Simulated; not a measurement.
# Calculated records

```json
{"subject": "SrHfO3 (Pm-3m): relaxing the cell for a phonon run", "lattice_ang": [[4.1062, 0.0, -0.0], [0.0, 4.1062, -0.0], [-0.0, -0.0, 4.1062]], "atoms": [["Sr", 0.5, 0.5, 0.5], ["Hf", 0.0, 0.0, 0.0], ["O", 0.5, 0.0, 1.0], ["O", 0.0, 0.5, 1.0], ["O", 1.0, 1.0, 0.5]], "method": "DFT PBEsol, scalar-relativistic, plane waves, PAW; PAW set soft_1", "program": "unnamed code", "settings_of_one_run": "cutoff 420 eV, 8×8×8 k-mesh, fixed occupations, PAW set soft 1", "cost": "3 runs, 11 s in all on 4 threads of Arm Neoverse V1, shared host (the runs of this entry)", "notes": "Spin-orbit coupling is left out, which can matter for the heavy elements here. The PAW files were made for PBE and serve the other functionals too.", "results": {"space_group_after_relaxation_within_0p01_a": "Pm-3m", "lattice_constant_a": "4.106 Å", "lattice_constant_b": "4.106 Å", "lattice_constant_c": "4.106 Å", "volume_per_atom": "13.8 Å³", "gap_on_the_k_mesh": "3.72 eV"}}
```

[Logs are printed without paths, hosts, clocks, repeated set-up lines and the standing remarks that a program may print on its own settings, such as how far it seeks lower states.]

[Hosts, paths, dates, database ids (printed as entryN), source tags and the programs' standing remarks are cut or masked in the printed files.]
